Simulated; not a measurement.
**Zr3N4 (I-43d): the dielectric response by several routes**

Wanted: ε∞ of Zr3N4 (I-43d) from perturbation theory, a sum over states and the RPA step of G0W0, with cost.

Program: an electronic-structure code. Level of theory: linear response on PBE, plane waves, PAW. Results are calculated unless marked as measured.

Most raw output is cut from this account.

## 1. Starting point

It takes space group I-43d (No. 220, cubic). The conventional cell has a = 6.740 Å, b = 6.740 Å, c = 6.740 Å, α = 90.00°, β = 90.00°, γ = 90.00°. Zr has 8 N at 2.19 to 2.49 Å nearest. Nearest to N lie 6 Zr at 2.19 to 2.49 Å. Farther neighbours and most contacts between anions are not listed.

Coordinates:

```cif
data_structure
_symmetry_space_group_name_H-M 'P 1'
_symmetry_Int_Tables_number 1
_cell_length_a 5.8370
_cell_length_b 5.8370
_cell_length_c 5.8370
_cell_angle_alpha 109.471
_cell_angle_beta 109.471
_cell_angle_gamma 109.471
_cell_volume 153.09
loop_
_atom_site_label
_atom_site_type_symbol
_atom_site_fract_x
_atom_site_fract_y
_atom_site_fract_z
_atom_site_occupancy
Zr1 Zr 0.25000 0.62500 0.37500 1
Zr2 Zr 0.37500 0.25000 0.62500 1
Zr3 Zr 0.75000 0.87500 0.12500 1
Zr4 Zr 0.12500 0.75000 0.87500 1
Zr5 Zr 0.62500 0.37500 0.25000 1
Zr6 Zr 0.87500 0.12500 0.75000 1
N7 N 0.12600 0.12600 0.12600 1
N8 N 0.87400 0.50000 0.00000 1
N9 N 0.50000 0.00000 0.37400 1
N10 N 0.00000 0.87400 0.50000 1
N11 N 0.37400 0.50000 0.00000 1
N12 N 0.62600 0.62600 0.62600 1
N13 N 0.00000 0.37400 0.50000 1
N14 N 0.50000 0.00000 0.87400 1
```

The cell and positions come from the Crystallography Open Database and are kept as given unless a step says otherwise.

## 2. Response to a homogeneous field

ε∞ sets how strongly the crystal screens. Perturbation theory gives it with local fields and without a sum over empty bands.

This step: dielectric response by perturbation theory, PBE, plane waves, PAW; PAW set soft_1.

input.yaml reads:

```yaml
crystal:
  lattice:
    - [-3.37, 3.37, 3.37]
    - [3.37, -3.37, 3.37]
    - [3.37, 3.37, -3.37]
  atoms:
    - { symbol: Zr, position: [0.25, 0.625, 0.375] }
    - { symbol: Zr, position: [0.375, 0.25, 0.625] }
    - { symbol: Zr, position: [0.75, 0.875, 0.125] }
    - { symbol: Zr, position: [0.125, 0.75, 0.875] }
    - { symbol: Zr, position: [0.625, 0.375, 0.25] }
    - { symbol: Zr, position: [0.875, 0.125, 0.75] }
    - { symbol: "N", position: [0.126, 0.126, 0.126] }
    - { symbol: "N", position: [0.874, 0.5, 0.0] }
    - { symbol: "N", position: [0.5, 0.0, 0.374] }
    - { symbol: "N", position: [0.0, 0.874, 0.5] }
    - { symbol: "N", position: [0.374, 0.5, 0.0] }
    - { symbol: "N", position: [0.626, 0.626, 0.626] }
    - { symbol: "N", position: [0.0, 0.374, 0.5] }
    - { symbol: "N", position: [0.5, 0.0, 0.874] }
kpoints:
  mp_grid: { grid: [4, 4, 4] }
hamiltonian:
  xc: pbe
  pseudopotentials: { kind: paw, paw: { folder: soft_1 } }
scf:
  occupations: { method: fixed }
dielectric: {}
```

On the command line:

```console
$ dft run input.yaml --threads 2 --pin off --max-ram 73728MiB --backend cuda --events-out ev --progress --plain --runs-dir out --devices 1 --max-vram 13GiB
```

The job ended after 25 s (1 × NVIDIA H100 80GB HBM3 (shared by 6 runs) with 2 threads of AMD EPYC 7R13 (Zen 3), shared host; peak memory 1.8 GiB).

This step gave:

* stated error of ε∞: 0.057

One over ε∞ averages 0.08, well under the quarter of exact exchange in PBE0, which by this rule of thumb may open the gap too far.

High-frequency dielectric tensor:

```
12.35  0.00  0.00
 0.00 12.35  0.00
 0.00  0.00 12.35
```

Born effective charge (e), principal values of the symmetric part by kind of site:

| atom | atoms with these values | low | middle | high | mean |
| --- | --- | --- | --- | --- | --- |
| Zr1 | 6 | 4.58 | 5.26 | 5.26 | 5.03 |
| N7 | 8 | -4.08 | -3.62 | -3.62 | -3.78 |

In full for N7:

```
-3.78 -0.29 -0.01
-0.01 -3.78 -0.29
-0.29 -0.01 -3.78
```

## 3. Independent-particle spectrum

The independent-particle spectrum shows where the oscillator strength lies, before excitons and local fields.

This step: independent-particle optics on PBE, plane waves, PAW; PAW set soft_1.

input.yaml: that of step 2 with these lines changed.

```diff
@@ -21,3 +21,3 @@
 kpoints:
-  mp_grid: { grid: [4, 4, 4] }
+  mp_grid: { grid: [6, 6, 6] }
 hamiltonian:
@@ -27,2 +27,4 @@
   occupations: { method: fixed }
-dielectric: {}
+  n_extra_bands: 104
+output:
+  optics: { e_range: [0, 25], de: 0.1, sigma: 0.2 }
```

Run time: 18 s. Hardware: 1 × NVIDIA H100 80GB HBM3 (shared by 6 runs) with 2 threads; peak memory 2.2 GiB; 21 s of CPU time.

Numbers from this step:

```yaml
eps_infinity_without_local_fields_xx_yy_zz: 12.58, 12.58, 12.58
electrons_in_the_f_sum_xx_yy_zz: 90.66, 90.66, 90.66
bands_in_the_explicit_sum_the_static_value_is_completed_to_all_bands: 160
```

The sum gives ε∞ = 12.58 without local fields.

Independent particles, no local fields, Gaussian width 0.2 eV. ε₂, xx=yy=zz against photon energy; read off at these points:

```csv
photon energy (eV),"ε₂, xx=yy=zz"
0.0,0
1.0,0.0374
2.0,1.29
3.0,9.95
3.4,18.2
4.0,13.6
5.0,15.4
6.0,12.0
7.0,10.7
8.0,8.11
9.0,5.97
10.0,4.03
11.0,2.32
12.0,1.33
13.0,1.20
14.0,1.30
15.0,1.52
16.0,1.53
17.0,2.32
18.0,1.95
19.0,1.54
20.0,1.34
21.0,1.31
22.0,0.727
23.0,0.419
24.0,0.412
25.0,0.448
```

The loss function, xx=yy=zz has structure finer than the step of the table below, so its rows give means over 1 eV, whole bins alone (the curve runs from 0 to 25 eV). Peaks (eV: height): 13.5: 0.868, 22.8: 2.28.

Independent particles, no local fields, Gaussian width 0.2 eV. The loss function, xx=yy=zz by photon energy; means over each step:

| photon energy (eV) | loss function, xx=yy=zz |
| --- | --- |
| 1 | 2.5e-4 |
| 2 | 0.00496 |
| 3 | 0.0203 |
| 4 | 0.0494 |
| 5 | 0.0627 |
| 6 | 0.0826 |
| 7 | 0.0946 |
| 8 | 0.110 |
| 9 | 0.128 |
| 10 | 0.170 |
| 11 | 0.199 |
| 12 | 0.374 |
| 13 | 0.723 |
| 14 | 0.766 |
| 15 | 0.617 |
| 16 | 0.529 |
| 17 | 0.445 |
| 18 | 0.515 |
| 19 | 0.612 |
| 20 | 0.703 |
| 21 | 0.749 |
| 22 | 1.19 |
| 23 | 1.97 |
| 24 | 1.18 |

Independent particles, no local fields, Gaussian width 0.2 eV. Table of ε₁, xx=yy=zz by photon energy:

photon energy (eV), ε₁, xx=yy=zz and a bar from the least value:
```
      0.0       12.5 ###################
      0.5       12.7 ####################
      1.0       13.3 ####################
      1.5       14.5 ######################
      2.0       16.6 ########################
      2.5       18.9 ###########################
      3.0       21.6 ##############################
      3.5       11.8 ##################
      4.0        8.9 ###############
      4.5        8.5 ###############
      5.0        4.5 ##########
      5.5        2.3 #######
      6.0        1.6 ######
      6.5        0.5 #####
      7.0       -0.8 ####
      7.5       -1.6 ###
      8.0       -2.7 #
      8.5       -3.0 #
      9.0       -3.8 
      9.5       -2.9 #
     10.0       -2.8 #
     10.5       -2.8 #
     11.0       -2.6 ##
     11.5       -2.0 ##
     12.0       -1.4 ###
     12.5       -0.9 ###
     13.0       -0.3 ####
     13.5       -0.1 ####
     14.0        0.1 #####
     14.5        0.4 #####
     15.0        0.3 #####
     15.5        0.4 #####
     16.0        0.8 ######
     16.5        0.7 #####
     17.0        0.4 #####
     17.5        0.2 #####
     18.0       -0.1 ####
     18.5       -0.1 ####
     19.0        0.0 #####
     19.5       -0.1 ####
     20.0       -0.2 ####
     20.5       -0.1 ####
     21.0       -0.1 ####
     21.5       -0.4 ####
     22.0       -0.3 ####
     22.5       -0.1 ####
     23.0        0.1 #####
     23.5        0.3 #####
     24.0        0.4 #####
     24.5        0.6 #####
     25.0        0.6 #####
```

## 4. RPA screening from the G0W0 run

G0W0 replaces the xc potential by the self-energy, built once from these orbitals. Only a window of levels is corrected, while the sums run over the empty bands that the input names. This step takes PAW set soft_1 files.

This step: G0W0 on PBE, plane waves, PAW; PAW set soft_1.

input.yaml: that of step 3 with these lines changed.

```diff
@@ -21,3 +21,3 @@
 kpoints:
-  mp_grid: { grid: [6, 6, 6] }
+  mp_grid: { grid: [4, 4, 4] }
 hamiltonian:
@@ -27,4 +27,7 @@
   occupations: { method: fixed }
-  n_extra_bands: 104
-output:
-  optics: { e_range: [0, 25], de: 0.1, sigma: 0.2 }
+gw:
+  n_empty_bands: 839
+  ecut_chi: 180.0
+  qp_bands: [v4, c4]
+  qp_kpoints: band_edges
+  screening: { model: contour_deformation }
```

Run time: 68 s. Hardware: 1 × NVIDIA H100 80GB HBM3 (shared by 6 runs) with 2 threads; peak memory 2.8 GiB; 87 s of CPU time.

Numbers from this step:

```yaml
bands_summed: 895
rpa_eps_infinity_on_this_mesh_eigenvalues: 11.87, 11.87, 11.87
plane_waves_in_the_screening_matrix: 887
g0w0_gap_on_the_mesh: 1.254 eV
k_of_the_valence_top: 0, 0, 0
k_of_the_conduction_bottom: 0, 0, 0
starting_gap_on_the_mesh: 0.6894 eV
least_direct_g0w0_gap_on_the_computed_points: 1.254 eV
```

The gap on the mesh goes from 0.69 eV to 1.25 eV, a correction of +0.56 eV. Between the two edge states, bare exchange in place of the xc potential would open the gap by 7.49 eV, and correlation takes back 6.92 eV.

Mean over the mesh in bins of 0.25 1/Å. Static inverse dielectric function, diagonal against length of q+G:

| length of q+G (Å⁻¹) | static inverse dielectric function, diagonal |
| --- | --- |
| 0.33 | 0.103 |
| 0.55 | 0.133 |
| 0.80 | 0.183 |
| 1.03 | 0.236 |
| 1.25 | 0.294 |
| 1.49 | 0.360 |
| 1.74 | 0.427 |
| 1.99 | 0.492 |
| 2.24 | 0.553 |
| 2.50 | 0.610 |
| 2.77 | 0.661 |
| 3.01 | 0.700 |
| 3.25 | 0.734 |
| 3.50 | 0.765 |
| 3.75 | 0.792 |
| 4.00 | 0.817 |
| 4.25 | 0.838 |
| 4.50 | 0.859 |
| 4.75 | 0.877 |
| 5.00 | 0.894 |
| 5.25 | 0.910 |
| 5.50 | 0.924 |
| 5.75 | 0.936 |
| 6.00 | 0.947 |
| 6.25 | 0.956 |
| 6.50 | 0.963 |
| 6.75 | 0.970 |

## 5. The values together

Times are wall times on 1 × NVIDIA H100 80GB HBM3 (shared by 6 runs) with 2 threads of AMD EPYC 7R13 (Zen 3), shared host, good to a factor of about two.

```csv
method,mesh,"ε∞, low",middle,high,mean,time
perturbation theory (local fields and xc kernel),4×4×4 (response on 64 points),12.35,12.35,12.35,12.35,25 s
sum over states (no local fields),6×6×6,12.58,12.58,12.58,12.58,18 s
"RPA with local fields, on the GW mesh",4×4×4,11.87,11.87,11.87,11.87,68 s
```

## 6. What came out

| Quantity | Value |
| --- | --- |
| perturbation theory (local fields and xc kernel) | 12.35, 12.35, 12.35 |
| sum over states (no local fields) | 12.58, 12.58, 12.58 |
| RPA with local fields, on the GW mesh | 11.87, 11.87, 11.87 |

In words: Mean Born effective charge: Zr1 5.03, N7 -3.78 e. The ε₂, xx=yy=zz has its highest peak at 3.4 eV. The most distinct maxima of the loss function, xx=yy=zz lie at 13.5 and 22.8 eV, the highest at 22.8 eV. The sum without local fields gives 12.58 in the mean against 12.35 by perturbation theory; local fields lower ε∞ and the xc kernel gives part of it back, though the sum also carries the error of its own mesh. The RPA values on the 4×4×4 mesh average 0.96 times those of perturbation theory (means 11.87 and 12.35). Without the xc kernel RPA should lie a little lower, as the mean does. PBE usually puts the gap too low, which tends to raise ε∞. Ions are clamped, so the lattice part of the static constant is not in these numbers.

[Paths, hosts, dates, memory and timing lines, banners, echoed tables and standing remarks are left out of the program output.]

[Logs are printed without paths, hosts, clocks, repeated set-up lines and the standing remarks that a program may print on its own settings, such as how far it seeks lower states.]

[Runs of the session that timed out or met a known fault of the program may be left out.]

[Cells called generated may have been cut or substituted from an entry of the Crystallography Open Database or the Materials Project.]

[Hosts, paths, dates, database ids (printed as entryN), source tags and the programs' standing remarks are cut or masked in the printed files.]
